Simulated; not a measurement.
## BePd (Pm-3m): vibrational entropy S against temperature, fitted and tested on a withheld row

System: BePd (Pm-3m), 1 Be and 1 Pd in the cell. Cell as run: a = 2.798, b = 2.798, c = 2.798 Å, angles 90.0, 90.0, 90.0°, 2 atoms. From the study “BePd (Pm-3m): phonons and vibrational spectra”.

Method: DFT PBEsol, scalar-relativistic, plane waves, PAW. Settings shared by all rows: cutoff 420 eV, 16×16×16 k-mesh, 4×4×4 q-mesh, Methfessel-Paxton occupations, smearing width 0.15 eV. These are harmonic frequencies at zero temperature: anharmonic shifts, linewidths and thermal expansion are left out.

Harmonic thermodynamic functions per atom, from the density of states. Interpolated from a 4×4×4 q mesh.

Computed values, one withheld:

```
temperature (K)  vibrational entropy S (J/mol-atom/K)
              0                                  0.00
             50                                  1.48
            100                                  6.20
            200                                 15.94
            300                                     ?
            400                                 30.26
            500                                 35.42
            600                                 39.74
            700                                 43.44
            800                                 46.68
            900                                 49.56
           1000                                 52.14
```

Q: What vibrational entropy S should the row at temperature = 300 K hold? Fit a suitable law to the other rows.

**Law.** At high temperature the harmonic entropy is S = 3R [ln(T/θ₀) + 1] + b/T², with kθ₀ the geometric mean of ħω, so S − 3R ln T is a straight line in 1/T² (3R = 24.943 J/(mol K), T in K). Only rows from 300 K up are used. In symbols, S − 3R ln T = c0 + c1 (10⁴/T²), with vibrational entropy S in J/mol-atom/K.

**Fit.** Least squares on 7 rows: the means are 0.026951 for 10⁴/T² and -119.843 for S − 3R ln T; the sums about the means are Sxx = 0.00210642 and Sxy = 0.0391986. So c1 = Sxy/Sxx = 18.6091 and c0 = -119.843 − c1 × 0.026951 = -120.345.

```
temperature (K)    10⁴/T²  S − 3R ln T  computed     fit  computed − fit
            400    0.0625    -119.1875     30.26  30.266          -0.006
            500      0.04    -119.5935     35.42  35.413           0.007
            600  0.027778    -119.8212     39.74  39.733           0.007
            700  0.020408    -119.9662     43.44  43.441          -0.001
            800  0.015625    -120.0569     46.68  46.683          -0.003
            900  0.012346    -120.1149     49.56  49.560           0.000
           1000      0.01    -120.1629     52.14  52.144          -0.004
```

The intercept is 3R (1 − ln θ₀), so θ₀ = exp(1 − c0/3R) = 339 K, or 235 cm⁻¹.

**Prediction.** At temperature = 300 K, 10⁴/T² = 0.11111, the fit gives S − 3R ln T = -118.2773, so the law predicts 23.994 J/mol-atom/K. The computed value is 23.93 J/mol-atom/K, 0.064 below the prediction (0.3 % of it). The row lies beyond the fitted rows, so this is an extrapolation.

So the prediction fails: the law follows the fitted rows but not this one.

Run time: 4.2 min on 4 threads of Arm Neoverse V1, shared host (DFPT phonons, PBEsol, BePd, 2 atoms, k-mesh 16×16×16, cutoff 420 eV, q-mesh 4×4×4).

[Logs are printed without paths, hosts, clocks, repeated set-up lines and the standing remarks that a program may print on its own settings, such as how far it seeks lower states.]

[Hosts, paths, dates, database ids (printed as entryN), source tags and the programs' standing remarks are cut or masked in the printed files.]
